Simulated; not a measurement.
# Collinear magnetic orders of NiSn

Aim: find out whether NiSn carries moments, and which collinear order costs least.

Method: PBEsol; plane-wave spin-polarised DFT, collinear, PAW, self-consistent single point; PAW set soft_1.

## (1) The structure

Symmetry: P6_3/mmc, No. 194, hexagonal system. Conventional cell: a = 4.048 Å, b = 4.048 Å, c = 5.123 Å, α = 90.00°, β = 90.00°, γ = 120.00°. Nearest to Ni lie 2 Ni at 2.56 Å and 6 Sn at 2.67 Å. Nearest to Sn lie 6 Ni at 2.67 Å. Farther neighbours are not listed.

## (2) Run 1 (ferro ++)

The first start has every moment pointing the same way.

input.yaml reads:

```yaml
crystal:
  lattice:
    - [4.048, 0.0, 0.0]
    - [-2.024, 3.5056708345, 0.0]
    - [0.0, 0.0, 5.123]
  atoms:
    - { symbol: Ni, position: [0.0, 0.0, 0.0], spin: 1.0 }
    - { symbol: Ni, position: [0.0, 0.0, 0.5], spin: 1.0 }
    - { symbol: Sn, position: [0.3333333333, 0.6666666667, 0.25] }
    - { symbol: Sn, position: [0.6666666667, 0.3333333333, 0.75] }
magnetization:
  spin_polarized: true
kpoints:
  mp_grid: { grid: [12, 12, 8] }
hamiltonian:
  xc: pbesol
  pseudopotentials: { kind: paw, paw: { folder: soft_1 }, xc_functional: pbe }
scf:
  occupations: { method: fermi_dirac, width: 0.1 }
  lower_state_search: "off"
checkpoint:
  write: ground.run
  compress: false
  write_wavefunctions: false
  write_every: 100000
```

The run is started by

```bash
> dft run input.yaml --threads 4 --pin off --max-ram 8192MiB --backend cpu --events-out ev --progress --plain --runs-dir out
```

Numbers of over 12 decimals in the logs are rounded to 6 here.

What it wrote:

```text
Engine: dft, aarch64-unknown-linux-gnu
Pseudopotentials: kind: paw
Pseudopotential: Ni, paw, valence charge 18, recommended cutoff 420 eV (normal), soft_1/Ni.paw
Pseudopotential: Sn, paw, valence charge 14, recommended cutoff 420 eV (normal), soft_1/Sn.paw
Functional definition: PBEsol
  exchange = pbesol_x
  correlation = pbesol_c
Crystal: 4 atoms, lattice volume = 72.700 Å³
Basis set: ecut = 420 eV, 1409 PW (Γ)
Bands: 40, of which v1, the nominal top of the filled ones, is band 32 counted from 1 (31 counted from 0)
Symmetry: 24 space group operations
Space group: P63/mmc (ITA 194), of the structure as read, at distance tolerance 4.2e-5 Å
Magnetic group: BNS 194.263 (UNI 1493), of the structure as read, at distance tolerance 4.2e-5 Å
k-points: 95 of 1152
Non-local potential: Ni, projectors of the file, l = 0: 3, l = 1: 2, l = 2: 3, l = 3: 1
Non-local potential: Sn, projectors of the file, l = 0: 2, l = 1: 2, l = 2: 2, l = 3: 1
PAW form: soft (Blöchl's): semilocal exchange-correlation on the pseudo side does not see the compensation charge
PAW frozen core: Ni, regenerated for the run's functional, and the local potential with it (the file was generated under x = pbe(κ = 0.804, μ = 0.219515), c = pbe(β = 0.066725))
PAW frozen core: Sn, regenerated for the run's functional, and the local potential with it (the file was generated under x = pbe(κ = 0.804, μ = 0.219515), c = pbe(β = 0.066725))
PAW one-centre angular grid: Ni, 590 points (default); XC on 64 Gauss nodes
PAW one-centre angular grid: Sn, 590 points (default); XC on 64 Gauss nodes
Initial density: superposition of atomic densities (chi_scale 0.1, normalization cell)
Starting moments: Σ|m| = 2 μB on 2 of 4 sites
Initial wavefunctions: pseudopotential atomic-orbital guess
Functional: x = pbesol(κ = 0.804, μ = 0.123457), c = pbesol(β = 0.046)
SCF iter   1: F=—  HF=-23513.250240 eV  |F-HF|=—  |Δ(HF+E_count)|=         —  Δρ=1.42e-1 (↑2.43e-2 ↓1.42e-1)  dr2=1.90e1  dr2_m=2.66e0  M=0.277 μB ∫|m|=0.362 μB  β_m=0.30  ethr=3.10e-3  ⟨swp⟩=6.7  Hψ=30739  notcnv=0  defer=44
preconditioner: auto → Kerker (q_TF=auto, 2.671 Å⁻¹)  [metal: Δε(μ)=0.010 eV  Ē_g=15.215 eV  σ=0.100 eV  W_gap=0.03  n_scr=22 (ndim 8)  ℏωp=30.2 eV  f_vac=0.000  D(μ)=1.81/eV (n_scr^D=8)]
spin=Collinear: Kerker preconditioning applied to the charge; magnetization (m = ρ↑ − ρ↓) channel mixes plain (no charge-response kernel on spin).
SCF iter   2: F=—  HF=-23511.463491 eV  |F-HF|=—  |Δ(HF+E_count)|=    1.79e0  Δρ=6.82e-2 (↑6.82e-2 ↓2.35e-2)  dr2=1.94e0  dr2_m=8.81e-1  M=0.423 μB ∫|m|=0.562 μB  β_m=0.30  ethr=3.10e-3  ⟨swp⟩=3.0  Hψ=17450  notcnv=0  defer=331
SCF iter   3: F=—  HF=-23511.102432 eV  |F-HF|=—  |Δ(HF+E_count)|=   3.61e-1  Δρ=4.32e-2 (↑2.56e-2 ↓4.32e-2)  dr2=1.88e0  dr2_m=6.56e-1  M=0.309 μB ∫|m|=0.419 μB  β_m=0.30  ethr=3.03e-3  ⟨swp⟩=2.1  Hψ=12365  notcnv=0  defer=310
SCF iter   4: F=—  HF=-23510.835697 eV  |F-HF|=—  |Δ(HF+E_count)|=   2.67e-1  Δρ=5.09e-2 (↑5.09e-2 ↓1.29e-2)  dr2=2.27e0  dr2_m=2.62e-1  M=0.351 μB ∫|m|=0.485 μB  β_m=0.30  ethr=2.94e-3  ⟨swp⟩=3.1  Hψ=12333  notcnv=0  defer=309
SCF iter   5: F=—  HF=-23510.673548 eV  |F-HF|=—  |Δ(HF+E_count)|=   1.62e-1  Δρ=2.48e-2 (↑2.48e-2 ↓1.36e-2)  dr2=8.24e-2  dr2_m=2.40e-1  M=0.245 μB ∫|m|=0.364 μB  β_m=0.30  ethr=2.94e-3  ⟨swp⟩=2.1  Hψ=10232  notcnv=0  defer=281
SCF iter   6: F=—  HF=-23510.678597 eV  |F-HF|=—  |Δ(HF+E_count)|=   5.05e-3  Δρ=1.94e-2 (↑1.94e-2 ↓1.21e-2)  dr2=5.50e-2  dr2_m=1.63e-1  M=0.202 μB ∫|m|=0.311 μB  β_m=0.30  ethr=1.29e-4  ⟨swp⟩=2.8  Hψ=13787  notcnv=0  defer=281
SCF iter   7: F=—  HF=-23510.680051 eV  |F-HF|=—  |Δ(HF+E_count)|=   1.45e-3  Δρ=1.64e-2 (↑1.04e-2 ↓1.64e-2)  dr2=1.54e-2  dr2_m=1.19e-1  M=0.158 μB ∫|m|=0.252 μB  β_m=0.30  ethr=8.59e-5  ⟨swp⟩=1.6  Hψ=8425  notcnv=0  defer=281
Mixer restart at iter 7: flushing history
spin-set hold released at iteration 7 (site moments contracting): the magnetisation degrees of freedom join the quasi-Newton model from the next iteration; the mixer history was flushed
SCF iter   8: F=—  HF=-23510.689865 eV  |F-HF|=—  |Δ(HF+E_count)|=   9.81e-3  Δρ=1.22e-2 (↑9.83e-3 ↓1.22e-2)  dr2=2.65e-3  dr2_m=8.09e-2  M=0.130 μB ∫|m|=0.214 μB  β_m=0.61  ethr=2.41e-5  ⟨swp⟩=1.5  Hψ=9037  notcnv=0  defer=280
SCF iter   9: F=—  HF=-23510.730022 eV  |F-HF|=—  |Δ(HF+E_count)|=   4.02e-2  Δρ=1.38e-2 (↑7.37e-3 ↓1.38e-2)  dr2=2.14e-1  dr2_m=7.00e-3  M=0.033 μB ∫|m|=0.069 μB  β_m=0.46  ethr=4.14e-6  ⟨swp⟩=2.5  Hψ=15780  notcnv=0  defer=283
SCF iter  10: F=—  HF=-23510.705834 eV  |F-HF|=—  |Δ(HF+E_count)|=   2.42e-2  Δρ=2.14e-3 (↑2.14e-3 ↓1.09e-3)  dr2=3.43e-3  dr2_m=2.50e-4  M=0.003 μB ∫|m|=0.023 μB  β_m=0.68  ethr=4.14e-6  ⟨swp⟩=2.4  Hψ=16425  notcnv=0  defer=302
SCF iter  11: F=—  HF=-23510.707413 eV  |F-HF|=—  |Δ(HF+E_count)|=   1.58e-3  Δρ=2.31e-3 (↑2.31e-3 ↓1.79e-3)  dr2=7.65e-3  dr2_m=5.27e-5  M=0.001 μB ∫|m|=0.010 μB  β_m=0.84  ethr=4.14e-6  ⟨swp⟩=3.0  Hψ=14130  notcnv=0  defer=302
SCF iter  12: F=—  HF=-23510.707214 eV  |F-HF|=—  |Δ(HF+E_count)|=   1.99e-4  Δρ=1.06e-3 (↑1.06e-3 ↓9.10e-4)  dr2=1.97e-3  dr2_m=3.69e-6  M=0.001 μB ∫|m|=0.002 μB  β_m=0.78  ethr=4.14e-6  ⟨swp⟩=1.3  Hψ=7673  notcnv=0  defer=302
SCF iter  13: F=—  HF=-23510.706996 eV  |F-HF|=—  |Δ(HF+E_count)|=   2.18e-4  Δρ=7.06e-5 (↑5.49e-5 ↓7.06e-5)  dr2=6.51e-6  dr2_m=1.20e-7  M=-0.000 μB ∫|m|=0.001 μB  β_m=0.83  ethr=3.07e-6  ⟨swp⟩=2.0  Hψ=8049  notcnv=0  defer=302
SCF iter  14: F=—  HF=-23510.707014 eV  |F-HF|=—  |Δ(HF+E_count)|=   1.81e-5  Δρ=3.81e-5 (↑2.77e-5 ↓3.81e-5)  dr2=2.49e-6  dr2_m=4.85e-8  M=-0.000 μB ∫|m|=0.000 μB  β_m=0.92  ethr=1.02e-8  ⟨swp⟩=2.0  Hψ=9755  notcnv=0  defer=302
iter 15 did not close the SCF: its close was put off for a magnetic moment that had not settled (scf_convergence_deferred on its scf_iter line)
SCF iter  15: F=-23510.707014 eV  HF=-23510.707014 eV  |F-HF|=2.32e-8  |Δ(HF+E_count)|=   1.20e-7  Δρ=3.71e-6 (↑3.31e-6 ↓3.71e-6)  dr2=4.47e-8  dr2_m=1.18e-10  M=0.000 μB ∫|m|=0.000 μB  β_m=0.96  ethr=1.56e-10  ⟨swp⟩=2.0  Hψ=21681  notcnv=0
iter 16 did not close the SCF: its close was put off for a magnetic moment that had not settled (scf_convergence_deferred on its scf_iter line)
SCF iter  16: F=-23510.707014 eV  HF=-23510.707014 eV  |F-HF|=4.07e-10  |Δ(HF+E_count)|=   2.86e-9  Δρ=1.18e-6 (↑1.18e-6 ↓1.02e-6)  dr2=2.51e-9  dr2_m=3.30e-10  M=-0.000 μB ∫|m|=0.000 μB  β_m=0.98  ethr=6.99e-11  ⟨swp⟩=1.1  Hψ=19886  notcnv=0
SCF iter  17: F=-23510.707014 eV  HF=-23510.707014 eV  |F-HF|=2.47e-10  |Δ(HF+E_count)|=  8.73e-11  Δρ=6.64e-7 (↑2.94e-7 ↓6.64e-7)  dr2=4.18e-10  dr2_m=4.30e-11  M=-0.000 μB ∫|m|=0.000 μB  ethr=3.92e-12  ⟨swp⟩=1.1  Hψ=22360  notcnv=0
WARN: the starting moments were not kept: the SCF closed with an absolute magnetisation of 9.8e-6 μB, where they sum to 2 μB in size (2 sites). That is at most 0.1 of that sum. Measured as dr2_m measures the in/out step, that magnetisation stands 5.1e-11 eV from none, at or under the dr2_threshold of 1.0e-7 eV: it is no larger than a step whose dr2_m would equal this threshold. The system may hold no moment; this SCF [...]
SCF 1 converged in 17 iterations: F = -23510.707014 eV  dr2 = 4.18e-10
  greatest PAW one-centre occupation: 1.001 electrons in one spin orbital (limit 2), on the Ni atom at site 1 (counted from 0), in its partial waves of l = 1
SCF converged after 17 iterations
Magnetization: -0.0000 μB (32.0000 up, 32.0000 down)
Absolute magnetization: 0.0000 μB (∫|ρ↑−ρ↓|, with the PAW one-centre terms)
Spin contamination: 0.0000 ħ² per cell (⟨S²⟩ above its minimum at these occupations)
Per-site moments (μB) at R_I (Å): [(-2.167499124271044e-6, 1.05661875), (-2.167499124277059e-6, 1.05661875), (3.08334336647852e-7, 1.099328), (3.0833433659328476e-7, 1.099328)]
Free energy (F): -23510.707014 eV
Harris-Foulkes:  -23510.707014 eV  (|F-HF|=2.47e-10)
Internal energy: -23510.635935 eV  (E = F + TS)
E sigma→0 (E₀):  -23510.671474 eV
Entropy (-TS):   -0.071079 eV (-17.770 meV/atom)
Fermi energy:    13.112057 eV
--- Per-component energies (eV) ---
  E_band       = -828.994742
  E_kinetic    = 1019.164280
  E_local      = -9178.716588  (includes V_loc(G=0)·N_el)
  E_nonlocal   = 64.998050
  E_hartree    = 4784.273633
  E_xc         = -473.102892
  E_vxc        = -450.885940  (∫ρ·V_xc dr)
  E_paw        = -11842.159345  (= ΣΔE_a)
  E_vpaw       = -1852.105580  (= ΣTr[D̂ρ^β])
  E_aug_tail   = 0.002365  (compensation charges beyond the density's cutoff)
  E_ewald      = -7886.059696
  E_core_change = 0.964258  (= ΣΔE_core)
  E_smearing   = -0.071079  (= −TS)
  E_closure    = -0.000000  (closes the sum)
  Σ components = -23510.707014   (vs F -23510.707014, Δ=0.00e0)
```

The job ended after 10 s (4 threads of Arm Neoverse V2, shared host; peak memory 0.62 GiB).

The column dr2 measures how far the density is from self-consistency, as an energy; F and HF (Harris–Foulkes) agree once it is small.

The site moment vanishes on all atoms.

The run ends non-magnetic by the rule used here (no moment over 0.15 μB; the largest is 0.000).

## (3) Run 2 (antiferro +−)

Now an order with opposed moments, at the same cutoff and smearing.

Edit input.yaml of step 2 so:

```diff
@@ -7,3 +7,3 @@
     - { symbol: Ni, position: [0.0, 0.0, 0.0], spin: 1.0 }
-    - { symbol: Ni, position: [0.0, 0.0, 0.5], spin: 1.0 }
+    - { symbol: Ni, position: [0.0, 0.0, 0.5], spin: -1.0 }
     - { symbol: Sn, position: [0.3333333333, 0.6666666667, 0.25] }
```

What it wrote:

```text
[...]
Crystal: 4 atoms, lattice volume = 72.700 Å³
Basis set: ecut = 420 eV, 1409 PW (Γ)
Bands: 40, of which v1, the nominal top of the filled ones, is band 32 counted from 1 (31 counted from 0)
Symmetry: 12 space group operations
[...]
k-points: 131 of 1152
[...]
Starting moments: Σ|m| = 2 μB on 2 of 4 sites
Starting magnetic order: altermagnet, g-wave, bulk spin-momentum locking; spin-degenerate planes through Γ normal to [0 0 1], [1 -1 0], [1 2 0], [2 1 0] of the run's lattice
[...]
SCF iter   1: F=—  HF=-23513.254026 eV  |F-HF|=—  |Δ(HF+E_count)|=         —  Δρ=1.03e-1 (↑1.03e-1 ↓1.03e-1)  dr2=1.91e1  dr2_m=2.68e0  M=0.000 μB ∫|m|=0.343 μB  β_m=0.30  ethr=3.10e-3  ⟨swp⟩=6.3  Hψ=42018  notcnv=0  defer=144
[...]
SCF iter  19: F=-23510.707014 eV  HF=-23510.707014 eV  |F-HF|=8.43e-9  |Δ(HF+E_count)|=  6.48e-10  Δρ=2.03e-6 (↑1.85e-6 ↓2.03e-6)  dr2=8.59e-9  dr2_m=9.97e-12  M=0.000 μB ∫|m|=0.000 μB  ethr=4.92e-12  ⟨swp⟩=1.1  Hψ=25007  notcnv=0
[...]
SCF 1 converged in 19 iterations: F = -23510.707014 eV  dr2 = 8.59e-9
[...]
SCF converged after 19 iterations
Magnetization: 0.0000 μB (32.0000 up, 32.0000 down)
Absolute magnetization: 0.0000 μB (∫|ρ↑−ρ↓|, with the PAW one-centre terms)
[...]
Per-site moments (μB) at R_I (Å): [(-5.770477696723067e-7, 1.05661875), (8.561049085574681e-7, 1.05661875), (-1.1785510790660166e-8, 1.099328), (-1.1785510815806265e-8, 1.099328)]
Free energy (F): -23510.707014 eV
[...]
Internal energy: -23510.635935 eV  (E = F + TS)
E sigma→0 (E₀):  -23510.671474 eV
Entropy (-TS):   -0.071079 eV (-17.770 meV/atom)
Fermi energy:    13.112059 eV
[...]
```

Wall time 15 s (4 threads); peak memory 0.73 GiB.

The site moment vanishes on all atoms.

The run ends non-magnetic by the rule used here (no moment over 0.15 μB; the largest is 0.000).

## (4) Results

| Property | Result |
| --- | --- |
| lowest state found | non-magnetic |
| starts that kept a moment | 0 of 2 |

In words: None of the 2 starts keeps a moment, so these runs find no magnetism at this level; orders in larger cells may still exist. The runs' energies spread over under 0.001 meV an atom.

To bear in mind: Only free energies at a smearing of 0.1 eV are compared; with states at the Fermi level the differences shift at zero width. Only the starts of this study were tried; further patterns, canted and longer-period orders are not in the ranking. The cell is a database entry; whether it is the phase that this substance takes at low temperature was not checked, so the results belong to this structure alone. The program's own search for lower states was off in the run that this rests on.

[Logs and program files are shortened in this print: banners, set-up blocks, solver, clock and traceback lines can be left out without a mark of their own.]

[Logs are printed without paths, hosts, clocks, repeated set-up lines and the standing remarks that a program may print on its own settings, such as how far it seeks lower states.]

[Hosts, paths, dates, database ids (printed as entryN), source tags and the programs' standing remarks are cut or masked in the printed files.]

[Where a cell is said to come from a database of computed structures, the database is the Materials Project.]
